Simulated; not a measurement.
# LiLaO2 (P2_1/c): relaxation for a chemical potential

Aim: the relaxed structure and energy per atom of LiLaO2 (P2_1/c), a reference for formation energies.

Calculated with an electronic-structure code; plane-wave PAW DFT, PBEsol; relaxation of a reference phase for chemical potentials; PAW set soft_1.

**1. The structure**

Symmetry: P2_1/c, No. 14, monoclinic system. The conventional cell has a = 6.705 Å, b = 6.104 Å, c = 7.013 Å, α = 90.00°, β = 121.46°, γ = 90.00°. Nearest to Li lie 3 O at 1.86 to 1.94 Å. La has 6 O at 2.35 to 2.53 Å nearest. Nearest to O lie 1 Li at 1.86 Å and 3 La at 2.35 to 2.45 Å. Nearest to O lie 2 Li at 1.92 to 1.94 Å and 3 La at 2.46 to 2.53 Å. Farther neighbours and most contacts between anions are not listed.

**2. Reference phase**

Cell and atoms are relaxed together, until forces and stress fall under their thresholds.

Contents of pbesol/input.yaml:

```yaml
crystal:
  lattice:
    - [6.7051949, 0.0, 0.0]
    - [0.0, 6.104158, 0.0]
    - [-3.6598654, 0.0, 5.9827434]
  atoms:
    - { symbol: Li, position: [0.32019798, 0.17138333, 0.60800291] }
    - { symbol: Li, position: [0.67980202, 0.67138333, 0.89199709] }
    - { symbol: Li, position: [0.32019798, 0.32861667, 0.10800291] }
    - { symbol: Li, position: [0.67980202, 0.82861667, 0.39199709] }
    - { symbol: La, position: [0.22024107, 0.8574546, 0.95815612] }
    - { symbol: La, position: [0.22024107, 0.6425454, 0.45815612] }
    - { symbol: La, position: [0.77975893, 0.3574546, 0.54184388] }
    - { symbol: La, position: [0.77975893, 0.1425454, 0.04184388] }
    - { symbol: O, position: [0.0375178, 0.20061853, 0.8959701] }
    - { symbol: O, position: [0.0375178, 0.29938147, 0.3959701] }
    - { symbol: O, position: [0.44573211, 0.90170915, 0.76580269] }
    - { symbol: O, position: [0.55426789, 0.40170915, 0.73419731] }
    - { symbol: O, position: [0.44573211, 0.59829085, 0.26580269] }
    - { symbol: O, position: [0.55426789, 0.09829085, 0.23419731] }
    - { symbol: O, position: [0.9624822, 0.70061853, 0.6040299] }
    - { symbol: O, position: [0.9624822, 0.79938147, 0.1040299] }
basis:
  ecutwfc: 420
  xc_grid: 2
hamiltonian:
  xc: pbesol
  pseudopotentials: { kind: paw, paw: { folder: soft_1 }, xc_functional: pbe }
kpoints:
  mp_grid: { grid: [5, 5, 5] }
scf:
  occupations: { method: fermi_dirac, width: 0.01 }
  max_iter: 150
output:
  forces: true
  stress: true
relax:
  f_tol: 0.01
  max_steps: 60
  cell: {}
checkpoint:
  write: "../pbesol.run"
  compress: false
  write_wavefunctions: false
  write_every: 100000
```

Run with:

```sh
dft run input.yaml --threads 8 --pin off --max-ram 15073MiB --backend cpu --events-out ev --progress --plain --runs-dir out
```

Numbers of over 12 decimals in the logs are rounded to 6 here.

Log:

```text
[... repeated set-up lines and file paths are left out, and long positions are rounded to six places ...]
Engine: dft, aarch64-unknown-linux-gnu
Pseudopotentials: kind: paw
Pseudopotential: Li, paw, valence charge 3, recommended cutoff 420 eV (normal), soft_1/Li.paw
Pseudopotential: La, paw, valence charge 11, recommended cutoff 420 eV (normal), soft_1/La.paw
Pseudopotential: O, paw, valence charge 6, recommended cutoff 420 eV (normal), soft_1/O.paw
Functional definition: PBEsol
  exchange = pbesol_x
  correlation = pbesol_c
Crystal: 16 atoms, lattice volume = 244.871 Å³
Basis set: ecut = 420 eV, 4777 PW (Γ), exchange–correlation on 90×90×96 points (8 copies of the dense FFT grid, shifted against one another)
Bands: 68, of which v1, the nominal top of the filled ones, is band 52 counted from 1 (51 counted from 0)
Symmetry: 4 space group operations
Space group: P21/c (ITA 14), of the structure as read, at distance tolerance 6.3e-5 Å
k-points: 39 of 125
Non-local potential: Li, projectors of the file, l = 0: 3, l = 1: 2, l = 2: 1
Non-local potential: La, projectors of the file, l = 0: 3, l = 1: 2, l = 2: 2, l = 3: 3
Non-local potential: O, projectors of the file, l = 0: 2, l = 1: 2, l = 2: 1
PAW form: soft (Blöchl's): semilocal exchange-correlation on the pseudo side does not see the compensation charge
PAW frozen core: La, regenerated for the run's functional, and the local potential with it (the file was generated under x = pbe(κ = 0.804, μ = 0.219515), c = pbe(β = 0.066725))
PAW frozen core: O, regenerated for the run's functional, and the local potential with it (the file was generated under x = pbe(κ = 0.804, μ = 0.219515), c = pbe(β = 0.066725))
PAW one-centre angular grid: Li, 110 points (default); XC on 64 Gauss nodes
PAW one-centre angular grid: La, 590 points (default); XC on 64 Gauss nodes
PAW one-centre angular grid: O, 110 points (default); XC on 64 Gauss nodes
Initial density: superposition of atomic densities (chi_scale 0.1, normalization cell, long waves kept (reshape's long-wave potential 0.00 eV rms))
Initial wavefunctions: pseudopotential atomic-orbital guess
Functional: x = pbesol(κ = 0.804, μ = 0.123457), c = pbesol(β = 0.046)
SCF iter   1: F=—  HF=-29971.994163 eV  |F-HF|=—  |Δ(HF+E_count)|=         —  Δρ=5.56e-2  dr2=9.94e0  ethr=3.10e-3  ⟨swp⟩=5.1  Hψ=10587  notcnv=0
preconditioner: auto → Resta (q_TF=auto, 2.365 Å⁻¹)  ε∞=5.2  [insulator: Δε(μ)=3.239 eV  Ē_g=10.890 eV  σ=0.010 eV  W_gap=1.00  n_scr=66 (ndim 8)  ℏωp=22.3 eV  f_vac=0.000  D(μ)=0.00/eV (n_scr^D=0)  ε∞_Penn≈5.2]
SCF iter   2: F=—  HF=-29970.286443 eV  |F-HF|=—  |Δ(HF+E_count)|=    1.71e0  Δρ=2.79e-2  dr2=3.45e0  ethr=3.10e-3  ⟨swp⟩=8.9  Hψ=7253  notcnv=0  defer=354
SCF iter   3: F=—  HF=-29969.807223 eV  |F-HF|=—  |Δ(HF+E_count)|=   4.79e-1  Δρ=1.80e-2  dr2=1.07e0  ethr=3.10e-3  ⟨swp⟩=5.1  Hψ=4684  notcnv=0  defer=384
SCF iter   4: F=—  HF=-29969.633000 eV  |F-HF|=—  |Δ(HF+E_count)|=   1.74e-1  Δρ=3.56e-3  dr2=6.72e-2  ethr=1.03e-3  ⟨swp⟩=7.7  Hψ=4586  notcnv=0  defer=402
SCF iter   5: F=—  HF=-29969.652319 eV  |F-HF|=—  |Δ(HF+E_count)|=   1.93e-2  Δρ=1.66e-3  dr2=6.85e-3  ethr=6.46e-5  ⟨swp⟩=5.7  Hψ=4742  notcnv=0  defer=407
SCF iter   6: F=—  HF=-29969.660446 eV  |F-HF|=—  |Δ(HF+E_count)|=   8.13e-3  Δρ=1.92e-3  dr2=7.67e-3  ethr=6.59e-6  ⟨swp⟩=5.4  Hψ=4881  notcnv=0  defer=392
SCF iter   7: F=—  HF=-29969.659350 eV  |F-HF|=—  |Δ(HF+E_count)|=   1.10e-3  Δρ=2.21e-4  dr2=1.31e-4  ethr=6.59e-6  ⟨swp⟩=4.2  Hψ=3856  notcnv=0  defer=391
SCF iter   8: F=—  HF=-29969.659573 eV  |F-HF|=—  |Δ(HF+E_count)|=   2.24e-4  Δρ=4.41e-5  dr2=8.15e-6  ethr=1.26e-7  ⟨swp⟩=2.1  Hψ=4144  notcnv=0  defer=388
SCF iter   9: F=—  HF=-29969.659457 eV  |F-HF|=—  |Δ(HF+E_count)|=   1.17e-4  Δρ=1.64e-5  dr2=1.18e-6  ethr=7.83e-9  ⟨swp⟩=2.1  Hψ=4291  notcnv=0  defer=388
SCF iter  10: F=-29969.659458 eV  HF=-29969.659458 eV  |F-HF|=1.30e-9  |Δ(HF+E_count)|=   8.68e-7  Δρ=5.08e-6  dr2=9.79e-8  ethr=9.62e-11  ⟨swp⟩=3.0  Hψ=10525  notcnv=0
SCF 1 converged in 10 iterations: F = -29969.659458 eV  dr2 = 9.79e-8
  greatest PAW one-centre occupation: 1.000 electrons in one spin orbital (limit 2), on the Li atom at site 3 (counted from 0), in its partial waves of l = 0
relax step   1: F+E_penalty+E_count = -29969.65945772 eV  Δ(F+E_penalty+E_count) = +0.000e0 eV  max|allowed force component| = 1.110e-1 eV/Å  Δτ_max = 0.0000 Å  P = -1.759 GPa  Ω = 244.871 Å³  (10 SCF iters, dr2 threshold 1.00e-7 eV, accepted)
[... the SCF cycles and remarks between the steps are left out from here to the last step ...]
relax step   2: F+E_penalty+E_count = -29969.65171490 eV  Δ(F+E_penalty+E_count) = +7.743e-3 eV  max|allowed force component| = 1.616e-1 eV/Å  Δτ_max = 0.0418 Å  P = +2.433 GPa  Ω = 237.090 Å³  energy of the carried Pulay correction = +1.248e-2 eV  (7 SCF iters, dr2 threshold 1.60e-6 eV, rejected (line search))
relax step   3: F+E_penalty+E_count = -29969.69220555 eV  Δ(F+E_penalty+E_count) = -3.275e-2 eV  max|allowed force component| = 2.269e-2 eV/Å  Δτ_max = 0.0166 Å  P = -0.075 GPa  Ω = 241.682 Å³  energy of the carried Pulay correction = +5.067e-3 eV  (10 SCF iters, accepted)
relax step   4: F+E_penalty+E_count = -29969.69232816 eV  Δ(F+E_penalty+E_count) = -1.226e-4 eV  max|allowed force component| = 1.770e-2 eV/Å  Δτ_max = 0.0049 Å  P = -0.070 GPa  Ω = 241.745 Å³  energy of the carried Pulay correction = +4.967e-3 eV  (5 SCF iters, dr2 threshold 6.30e-8 eV, accepted)
relax step   5: F+E_penalty+E_count = -29969.69278903 eV  Δ(F+E_penalty+E_count) = -4.609e-4 eV  max|allowed force component| = 1.146e-2 eV/Å  Δτ_max = 0.0020 Å  P = -0.003 GPa  Ω = 241.572 Å³  energy of the carried Pulay correction = +5.244e-3 eV  (5 SCF iters, dr2 threshold 7.19e-8 eV, accepted)
relax step   6: F+E_penalty+E_count = -29969.69290293 eV  Δ(F+E_penalty+E_count) = -1.139e-4 eV  max|allowed force component| = 5.842e-3 eV/Å  Δτ_max = 0.0013 Å  P = +0.006 GPa  Ω = 241.550 Å³  energy of the carried Pulay correction = +5.279e-3 eV  (5 SCF iters, dr2 threshold 8.21e-9 eV, accepted)
Initial wavefunctions: pseudopotential atomic-orbital guess (no wavefunctions were taken with the density)
iter 1 solved again at ethr=2.32e-7 eV; its pass at ethr=3.10e-3 eV (dr2=2.41e-4 eV) is discarded
SCF iter   1: F=—  HF=-29969.688317 eV  |F-HF|=—  |Δ(HF+E_count)|=         —  Δρ=7.19e-5  dr2=1.80e-6  ethr=2.32e-7  ⟨swp⟩=7.7  Hψ=22164  notcnv=0
SCF iter   2: F=—  HF=-29969.688199 eV  |F-HF|=—  |Δ(HF+E_count)|=   1.18e-4  Δρ=3.42e-5  dr2=5.99e-7  ethr=1.73e-9  ⟨swp⟩=2.1  Hψ=4333  notcnv=0
SCF iter   3: F=—  HF=-29969.688200 eV  |F-HF|=—  |Δ(HF+E_count)|=   5.94e-7  Δρ=1.58e-5  dr2=9.05e-8  ethr=5.76e-10  ⟨swp⟩=2.0  Hψ=3588  notcnv=0
SCF iter   4: F=—  HF=-29969.688200 eV  |F-HF|=—  |Δ(HF+E_count)|=   1.46e-7  Δρ=6.31e-7  dr2=7.03e-10  ethr=8.70e-11  ⟨swp⟩=2.0  Hψ=4374  notcnv=0
SCF iter   5: F=-29969.688200 eV  HF=-29969.688200 eV  |F-HF|=8.37e-11  |Δ(HF+E_count)|=  4.73e-10  Δρ=1.99e-7  dr2=1.36e-10  ethr=1.00e-12  ⟨swp⟩=4.7  Hψ=8950  notcnv=0
SCF 7 converged in 5 iterations: F = -29969.688200 eV  dr2 = 1.36e-10
relax step   7: F+E_penalty+E_count = -29969.68819990 eV  Δ(F+E_penalty+E_count) = +4.703e-3 eV  max|allowed force component| = 5.791e-3 eV/Å  Δτ_max = 0.0000 Å  P = -0.035 GPa  Ω = 241.550 Å³  stress off target by 4.50e-2 GPa  SCF on the basis re-selected at this cell (its energy is not comparable with the rows above)  (5 SCF iters)
basis re-selected at this cell: Δ(F+E_penalty+E_count) = +4.703e-3 eV, ΔP = -0.040 GPa vs the last step (what re-selecting the basis moved, of the pressure what is left beyond the Pulay correction that the steps carried, after the strain that the cell walked [...]
SCF converged after 5 iterations
Free energy (F): -29969.688200 eV
Harris-Foulkes:  -29969.688200 eV  (|F-HF|=8.37e-11)
Internal energy: -29969.688200 eV  (E = F + TS)
E sigma→0 (E₀):  -29969.688200 eV
Fermi energy:    8.202244 eV
--- Per-component energies (eV) ---
  E_band       = -526.985673
  E_kinetic    = 2169.154505
  E_local      = -5031.159748  (includes V_loc(G=0)·N_el)
  E_nonlocal   = 699.045803
  E_hartree    = 1854.197911
  E_xc         = -1178.218333
  E_vxc        = -1363.132483  (∫ρ·V_xc dr)
  E_paw        = -22661.344360  (= ΣΔE_a)
  E_vpaw       = -709.296407  (= ΣTr[D̂ρ^β])
  E_aug_tail   = 0.007056  (compensation charges beyond the density's cutoff)
  E_ewald      = -5822.329481
  E_core_change = 0.958448  (= ΣΔE_core)
  E_smearing   = -0.000000  (= −TS)
  E_closure    = -0.000000  (closes the sum)
  Σ components = -29969.688200   (vs F -29969.688200, Δ=0.00e0)
--- Forces (eV/Å), atoms counted from 1 ---
  atom   1  Li    -0.00128818     0.00072773     0.00170861
  atom   2  Li     0.00128818     0.00072773    -0.00170861
  atom   3  Li    -0.00128818    -0.00072773     0.00170861
  atom   4  Li     0.00128818    -0.00072773    -0.00170861
  atom   5  La    -0.00007789     0.00285140    -0.00176649
  atom   6  La    -0.00007789    -0.00285140    -0.00176649
  atom   7  La     0.00007789     0.00285140     0.00176649
  atom   8  La     0.00007789    -0.00285140     0.00176649
  atom   9  O      0.00579097    -0.00182428     0.00224372
  atom  10  O      0.00579097     0.00182428     0.00224372
  atom  11  O     -0.00090897     0.00014692     0.00267445
  atom  12  O      0.00090897     0.00014692    -0.00267445
  atom  13  O     -0.00090897    -0.00014692     0.00267445
  atom  14  O      0.00090897    -0.00014692    -0.00267445
  atom  15  O     -0.00579097    -0.00182428    -0.00224372
  atom  16  O     -0.00579097     0.00182428    -0.00224372
  max |Σ_I F_I| component: 6.51e-19 eV/Å
--- Stress (GPa, compression-positive) ---
       -0.044681       0.000000      -0.002962
        0.000000      -0.041639       0.000000
       -0.002989       0.000000      -0.017835
  P = ⅓ Tr σ = -0.0347 GPa (-0.347 kbar)
--- Relaxed structure (6 steps of the walk, 5 accepted, 1 SCFs on fresh bases) ---
  F+E_penalty+E_count = -29969.68819990 eV   max|allowed force component| = 5.791e-3 eV/Å   (the final SCF, on the basis selected at the relaxed cell)
  cell:  # Å, volume = 241.5499 Å³
    - [6.670863, 0, -0.0054455]
    - [0, 6.091900, 0]
    - [-3.645985, 0, 5.946882]
  atoms:
    - { symbol: Li, position: [0.318720, 0.172248, 0.609361] }
    - { symbol: Li, position: [0.681280, 0.672248, 0.890639] }
    - { symbol: Li, position: [0.318720, 0.327752, 0.109361] }
    - { symbol: Li, position: [0.681280, 0.827752, 0.390639] }
    - { symbol: La, position: [0.220951, 0.857493, 0.958709] }
    - { symbol: La, position: [0.220951, 0.642507, 0.458709] }
    - { symbol: La, position: [0.779049, 0.357493, 0.541291] }
    - { symbol: La, position: [0.779049, 0.142507, 0.041291] }
    - { symbol: O, position: [0.035470, 0.198161, 0.894756] }
    - { symbol: O, position: [0.035470, 0.301839, 0.394756] }
    - { symbol: O, position: [0.445259, 0.901292, 0.766952] }
    - { symbol: O, position: [0.554741, 0.401292, 0.733048] }
    - { symbol: O, position: [0.445259, 0.598708, 0.266952] }
    - { symbol: O, position: [0.554741, 0.098708, 0.233048] }
    - { symbol: O, position: [0.964530, 0.698161, 0.605244] }
    - { symbol: O, position: [0.964530, 0.801839, 0.105244] }
```

Run time: 42 s. Hardware: 8 threads of Arm Neoverse V2, shared host; peak memory 1.4 GiB.

The steps of the relaxation:

| step | energy less that of the first step (eV) | largest force component (eV/Å) | pressure (GPa) | volume (Å³) |
| --- | --- | --- | --- | --- |
| 1 | 0.0000 | 0.1110 | -1.76 | 244.87 |
| 2 | 0.0077 | 0.1616 | 2.43 | 237.09 |
| 3 | -0.0327 | 0.0227 | -0.07 | 241.68 |
| 4 | -0.0329 | 0.0177 | -0.07 | 241.75 |
| 5 | -0.0333 | 0.0115 | 0.00 | 241.57 |
| 6 | -0.0334 | 0.0058 | 0.01 | 241.55 |
| 7* | -0.0287 | 0.0058 | -0.03 | 241.55 |

Relaxation steps marked * repeat the geometry before them on a plane-wave basis chosen anew for their cell, so energy and pressure can jump there. Relaxation step 2 was tried and not accepted.

Forces are held to the 4 operations that the run works with; a distortion that breaks them can't arise in this run.

| cell as run | before | after | change |
| --- | --- | --- | --- |
| a (Å) | 6.705 | 6.671 | -0.5 % |
| b (Å) | 6.104 | 6.092 | -0.2 % |
| c (Å) | 7.013 | 6.976 | -0.5 % |
| β (°) | 121.46 | 121.56 | +0.1 % |
| volume (Å³/atom) | 15.30 | 15.10 | -1.4 % |

The atoms that moved most (Å, as changes of fractional coordinates times the final cell):

| atom | dx | dy | dz | length |
| --- | --- | --- | --- | --- |
| O15 | 0.009 | -0.015 | 0.007 | 0.019 |
| O16 | 0.009 | 0.015 | 0.007 | 0.019 |
| O9 | -0.009 | -0.015 | -0.007 | 0.019 |
| O10 | -0.009 | 0.015 | -0.007 | 0.019 |
| Li3 | -0.015 | -0.005 | 0.008 | 0.018 |
| Li2 | 0.015 | 0.005 | -0.008 | 0.018 |
| Li1 | -0.015 | 0.005 | 0.008 | 0.018 |
| Li4 | 0.015 | -0.005 | -0.008 | 0.018 |

The relaxed structure:

```xyz
16
Lattice="6.6709 0.0000 -0.0054 0.0000 6.0919 0.0000 -3.6460 0.0000 5.9469" Properties=species:S:1:pos:R:3 pbc="T T T"
Li   -0.0956    1.0493    3.6221
Li    1.2975    4.0953    5.2928
Li    1.7274    1.9966    0.6486
Li    3.1205    5.0426    2.3194
La   -2.0215    5.2238    5.7001
La   -0.1985    3.9141    2.7267
La    3.2234    2.1778    3.2147
La    5.0464    0.8681    0.2413
O    -3.0257    1.2072    5.3208
O    -1.2027    1.8388    2.3474
O     0.1740    5.4906    4.5586
O     1.0279    2.4446    4.3563
O     1.9970    3.6473    1.5851
O     2.8509    0.6013    1.3829
O     4.2275    4.2531    3.5941
O     6.0505    4.8847    0.6206
```

This step gave:

```yaml
energy_per_atom_on_the_program_s_zero: -1873.1055 eV
```

The relaxation ends with a largest force component of 0.0058 eV/Å and a pressure of -0.03 GPa.

**3. What came out**

| Property | Result |
| --- | --- |
| formation energy from Li (bcc), La (dhcp) and O (O2 molecule) | -2.843 eV/atom |
| volume per atom, start and end | 15.30 and 15.10 Å³ |
| cell vectors at the end, lengths | 6.671, 6.092, 6.976 Å |

The cell shrank by 1.4 % in volume. From the first step to the last the energy fell by 0.029 eV, across changes of basis, and the largest move was 0.019 Å (O15 and 3 other atoms alike). The energy per atom is on the program's own zero and has a meaning only in differences between runs alike.

[Logs are printed without paths, hosts, clocks, repeated set-up lines and the standing remarks that a program may print on its own settings, such as how far it seeks lower states.]

[Elemental Th, Pa, Ac and Ra were run at their measured lattice, without relaxation.]

[Hosts, paths, dates, database ids (printed as entryN), source tags and the programs' standing remarks are cut or masked in the printed files.]
